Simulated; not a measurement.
# SF6 (Im-3m): the cell at rest, part 2 of 2

Aim: bring SF6 (Im-3m) to small forces and stress, as phonons need.

DFT PBEsol, scalar-relativistic, plane waves, PAW.

So far. Step 2 (A coarse first look): The coarse mesh shows a gap of 6.32 eV and a pressure of 1.8 GPa.

## (4) Relaxation, k-mesh 4×4×4

The relaxation is repeated from its end, on the mesh and smearing that suit the cell and gap now reached.

input.yaml

```yaml
crystal:
  lattice:
    - [-3.1393241327, 3.1393241327, 3.1393241327]
    - [3.1393241327, -3.1393241327, 3.1393241327]
    - [3.1393241327, 3.1393241327, -3.1393241327]
  atoms:
    - { symbol: S, position: [0.0, 0.0, 0.0] }
    - { symbol: F, position: [0.748046678, 0.748046678, 0.0] }
    - { symbol: F, position: [0.251953322, 0.251953322, 0.0] }
    - { symbol: F, position: [0.0, 0.251953322, 0.251953322] }
    - { symbol: F, position: [0.0, 0.748046678, 0.748046678] }
    - { symbol: F, position: [0.748046678, 0.0, 0.748046678] }
    - { symbol: F, position: [0.251953322, 0.0, 0.251953322] }
kpoints:
  mp_grid: { grid: [4, 4, 4] }
hamiltonian:
  xc: pbesol
scf:
  occupations: { method: gaussian, width: 0.02 }
output:
  forces: true
  stress: true
  eigenvalues: true
  write_density: true
  write_potential: true
  elf: true
  volumetric_format: npy
relax:
  adjacent_minimum: "off"
  f_tol: 0.005
  max_steps: 80
  cell: { stress_tol: 0.05 }
```

Run with:

```console
dft run input.yaml --threads 4 --pin off --max-ram 7168MiB --backend cpu --events-out ev --progress --plain --runs-dir out
```

Numbers of over 12 decimals in the logs are rounded to 6 here.

Log:

```text
[...]
Crystal: 7 atoms, lattice volume = 123.757 Å³
Basis set: ecut = 420 eV, 2491 PW (Γ), exchange–correlation on 80×80×80 points (8 copies of the dense FFT grid, shifted against one another)
Bands: 31, of which v1, the nominal top of the filled ones, is band 24 counted from 1 (23 counted from 0)
Symmetry: 48 space group operations
[...]
k-points: 8 of 64
[...]
- [3.1393241327, -3.1393241327, 3.1393241327]
    - [3.1393241327, 3.1393241327, -3.1393241327]
  atoms:
    - { symbol: S, position: [0.0, 0.0, 0.0] }
    - { symbol: F, position: [0.748047, 0.748047, 0.0] }
    - { symbol: F, position: [0.251953322, 0.251953322, 0.0] }
    - { symbol: F, position: [0.0, 0.251953322, 0.251953322] }
    - { symbol: F, position: [0.0, 0.748047, 0.748047] }
    - { symbol: F, position: [0.748047, 0.0, 0.748047] }
    - { symbol: F, position: [0.251953322, 0.0, 0.251953322] }
[key lines of the parts left out:]
SCF converged after 5 iterations
Free energy (F): -5683.863568 eV
Fermi energy:    -0.564765 eV
P = ⅓ Tr σ = 0.0286 GPa (0.286 kbar)
```

The job ended after 2 s (4 threads of Intel Xeon Platinum 8488C (Sapphire Rapids), shared host; peak memory 0.47 GiB; 4.1 s of CPU time).

Little changed from the start: no atom moved by 0.005 Å and no cell edge by 0.1 %.

This step gave:

```
pressure : 0.02856 GPa
```

Electrostatic potential energy in the ac plane of the conventional cell at fractional y = 0.000, with atoms of S and F within 0.2 Å of it. With pseudopotentials it is smooth inside the atoms' cores, unlike the true potential.

Ten even steps from '_' (-46 eV) to '@' (6 eV), each cell a mean:
```
..__==..__::%%@@@@@@@@==____--::__
..==##**++##@@@@@@@@@@%%****##++::
::**%%@@@@@@@@@@@@@@@@@@@@@@@@##--
__--%%@@@@@@@@@@@@@@@@@@@@@@@@**__
__--%%@@@@@@@@@@@@@@@@@@@@@@@@**__
--##@@@@@@@@@@@@@@@@@@@@@@@@@@%%==
@@@@@@@@@@@@@@@@@@@@@@@@@@@@@@@@@@
@@@@@@@@@@@@@@@@@@@@@@@@@@@@@@@@@@
@@@@@@@@@@@@@@@@@@@@@@@@@@@@@@@@@@
@@@@@@@@@@@@@@@@@@@@@@@@@@@@@@@@@@
##@@@@@@@@@@@@@@@@@@@@@@@@@@@@@@%%
..++@@@@@@@@@@@@@@@@@@@@@@@@@@##::
__::%%@@@@@@@@@@@@@@@@@@@@@@@@++__
__==%%@@@@@@@@@@@@@@@@@@@@@@@@**..
--**%%%%%%@@@@@@@@@@@@@@%%%%%%##==
__::**==::++@@@@@@@@@@##----**==__
..__--____..##@@@@@@@@--____::....
```
Columns run along a (6.3 Å; values clipped at the 3rd and 97th percentile), rows up along c (6.3 Å), edges of the conventional cell, whose origin can differ from the input's. Atoms in or near the plane, at fractional coordinates: S at (0.00, 0.00), F at (0.00, 0.75), F at (0.00, 0.25), F at (0.25, 0.00), F at (0.75, 0.00).

ELF in the ac plane of the conventional cell at fractional y = 0.000, with atoms of S and F within 0.2 Å of it. It is the smooth field of the valence electrons, not physical close to the nuclei.

Ten even steps from '_' (0.00) to '@' (0.81), each cell a mean:
```
::++%%%%%%@@%%--__..**@@@@%%%%##--
%%++--##@@@@**::____==%%@@%%====##
%%##::::++**--______::++**--..==%%
##@@**..__..__________....__--%%%%
%%@@%%::__________________..**@@@@
@@@@##::__________________..++%%@@
**++--..____________________::==**
....____________________________..
__________________________________
--::..________________________::--
%%##++..____________________--**%%
@@@@%%--__________________..**@@@@
##@@##::____________________++@@%%
##%%==..::--..______..::::..::##%%
@@**::==##%%++..____--##%%**::--%%
++++**%%@@@@##::__..++@@@@@@##++++
__++@@####@@%%--__..**@@%%##%%%%::
```
Columns run along a (6.3 Å), rows up along c (6.3 Å), edges of the conventional cell, whose origin can differ from the input's. Atoms in or near the plane, at fractional coordinates: S at (0.00, 0.00), F at (0.00, 0.75), F at (0.00, 0.25), F at (0.25, 0.00), F at (0.75, 0.00).

Valence density in the ac plane of the conventional cell at fractional y = 0.000, with atoms of S and F within 0.2 Å of it. It is the smooth field of the valence electrons, not physical close to the nuclei.

Ten steps, logarithmic in the rise over the least value, from '_' (0 e/Å³) to '@' (12 e/Å³), each cell a mean:
```
--==++##@@##==..____::**@@%%**++==
++====++**==::______..--++++====++
##++--::::..__________..::::::==**
@@##--..____________________::++%%
@@##--..____________________::++@@
**++::______________________..--**
::::__________________________..::
__________________________________
__________________________________
..______________________________..
==--..________________________::==
%%**--______________________..==##
@@##--..____________________::**@@
%%**--....______________....::++##
**==--------..________::------==++
======**##**--______::++####++====
--==**%%@@%%==..____::**@@@@##++--
```
Columns run along a (6.3 Å), rows up along c (6.3 Å), edges of the conventional cell, whose origin can differ from the input's. Atoms in or near the plane, at fractional coordinates: S at (0.00, 0.00), F at (0.00, 0.75), F at (0.00, 0.25), F at (0.25, 0.00), F at (0.75, 0.00).

In this step the volume went from 17.68 to 17.68 Å³/atom.

## (5) Relaxing to small forces for the phonons

Phonons need a cell at rest on their own settings, so the relaxation is repeated with tight tolerances on forces and stress on the k mesh and occupations of the first response run.

Changes to input.yaml since step 4:

```diff
@@ -18,3 +18,3 @@
 scf:
-  occupations: { method: gaussian, width: 0.02 }
+  occupations: { method: fixed }
 output:
@@ -23,10 +23,6 @@
   eigenvalues: true
-  write_density: true
-  write_potential: true
-  elf: true
-  volumetric_format: npy
 relax:
   adjacent_minimum: "off"
-  f_tol: 0.005
-  max_steps: 80
-  cell: { stress_tol: 0.05 }
+  f_tol: 0.001
+  max_steps: 60
+  cell: { stress_tol: 0.01 }
```

Log:

```text
[...]
Crystal: 7 atoms, lattice volume = 123.757 Å³
Basis set: ecut = 420 eV, 2491 PW (Γ), exchange–correlation on 80×80×80 points (8 copies of the dense FFT grid, shifted against one another)
Bands: 31, of which v1, the nominal top of the filled ones, is band 24 counted from 1 (23 counted from 0)
Symmetry: 48 space group operations
[...]
k-points: 8 of 64
[...]
- [-3.160462, 3.160462, 3.160462]
    - [3.160462, -3.160462, 3.160462]
    - [3.160462, 3.160462, -3.160462]
  atoms:
    - { symbol: S, position: [0.0, 0, 0] }
    - { symbol: F, position: [0.749724, 0.749724, 0] }
    - { symbol: F, position: [0.250276, 0.250276, 0] }
    - { symbol: F, position: [0, 0.250276, 0.250276] }
    - { symbol: F, position: [0, 0.749724, 0.749724] }
    - { symbol: F, position: [0.749724, 0, 0.749724] }
    - { symbol: F, position: [0.250276, 0, 0.250276] }
[key lines of the parts left out:]
SCF converged after 6 iterations
Free energy (F): -5683.864916 eV
Fermi energy:    -3.906925 eV
P = ⅓ Tr σ = 0.0095 GPa (0.095 kbar)
```

Run time: 5.6 s. Hardware: 4 threads; peak memory 0.47 GiB.

Step by step:

```csv
step,energy less that of the first step (eV),largest force component (eV/Å),pressure (GPa),volume (Å³)
1,0.0000,0.0003,0.03,123.76
2,0.0011,0.0003,0.01,124.06
3*,-0.0006,0.0005,0.03,124.06
4,0.0007,0.0003,0.01,124.39
5,0.0019,0.0002,0.00,124.68
6*,-0.0019,0.0007,0.02,124.68
7,0.0002,0.0004,0.01,125.24
8,0.0020,0.0003,0.00,125.70
9*,-0.0007,0.0005,0.01,125.70
10,0.0014,0.1040,-0.41,126.04
11,-0.0001,0.0001,0.01,125.87
12,0.0015,0.0001,0.00,126.27
13*,-0.0013,0.0003,0.01,126.27
```

Relaxation steps marked * repeat the geometry before them on a plane-wave basis chosen anew for their cell, so energy and pressure can jump there. Relaxation step 10 was tried and not accepted.

Forces are held to the 48 operations that the run works with; a distortion that breaks them can't arise in this run.

```csv
"conventional cell, symmetrised",before,after,change
a (Å),6.279,6.321,+0.7 %
b (Å),6.279,6.321,+0.7 %
c (Å),6.279,6.321,+0.7 %
volume (Å³/atom),17.68,18.04,+2.0 %
```

The atoms that moved most (Å, as changes of fractional coordinates times the final cell):

```csv
atom,dx,dy,dz,length
F2,0.000,0.000,0.011,0.011
F3,0.000,0.000,-0.011,0.011
F4,-0.011,0.000,0.000,0.011
F5,0.011,0.000,0.000,0.011
F6,0.000,0.011,0.000,0.011
F7,0.000,-0.011,0.000,0.011
```

The relaxed structure:

```
S F
1.0
    -3.16046    3.16046    3.16046
     3.16046   -3.16046    3.16046
     3.16046    3.16046   -3.16046
S F
1 6
Direct
  0.00000 0.00000 0.00000
  0.74972 0.74972 0.00000
  0.25028 0.25028 0.00000
  0.00000 0.25028 0.25028
  0.00000 0.74972 0.74972
  0.74972 0.00000 0.74972
  0.25028 0.00000 0.25028
```

Numbers from this step:

| Item | Value |
| --- | --- |
| pressure | 0.009474 GPa |
| gap on the k-mesh | 6.440 eV |
| volume per atom | 18.04 Å³ |
| direct gap on mesh | 6.440 eV |

The largest force component left is 0.35 meV/Å and the pressure is 0.009 GPa, within the tolerances set. The cell now holds 18.04 Å³/atom.

## (6) Results

```json
{
  "space group after relaxation (within 0.01 Å)": "Im-3m",
  "lattice constant a": "6.321 Å",
  "lattice constant b": "6.321 Å",
  "lattice constant c": "6.321 Å",
  "volume per atom": "18.0 Å³",
  "gap on the k-mesh": "6.44 eV"
}
```

**Reading.** The largest force component left is 0.35 meV/Å and the pressure is 0.009 GPa, within the tolerances set. The cell now holds 18.04 Å³/atom. The relaxation keeps the symmetry of its start, so it says nothing on stability against lower symmetry. Molecules or layers are held here by dispersion, which a functional without a dispersion term lacks, so the volume and the soft modes are poorly fixed (LDA binds such crystals far too tightly, GGAs too loosely).

[Logs are printed without paths, hosts, clocks, repeated set-up lines and the standing remarks that a program may print on its own settings, such as how far it seeks lower states.]

[Hosts, paths, dates, database ids (printed as entryN), source tags and the programs' standing remarks are cut or masked in the printed files.]
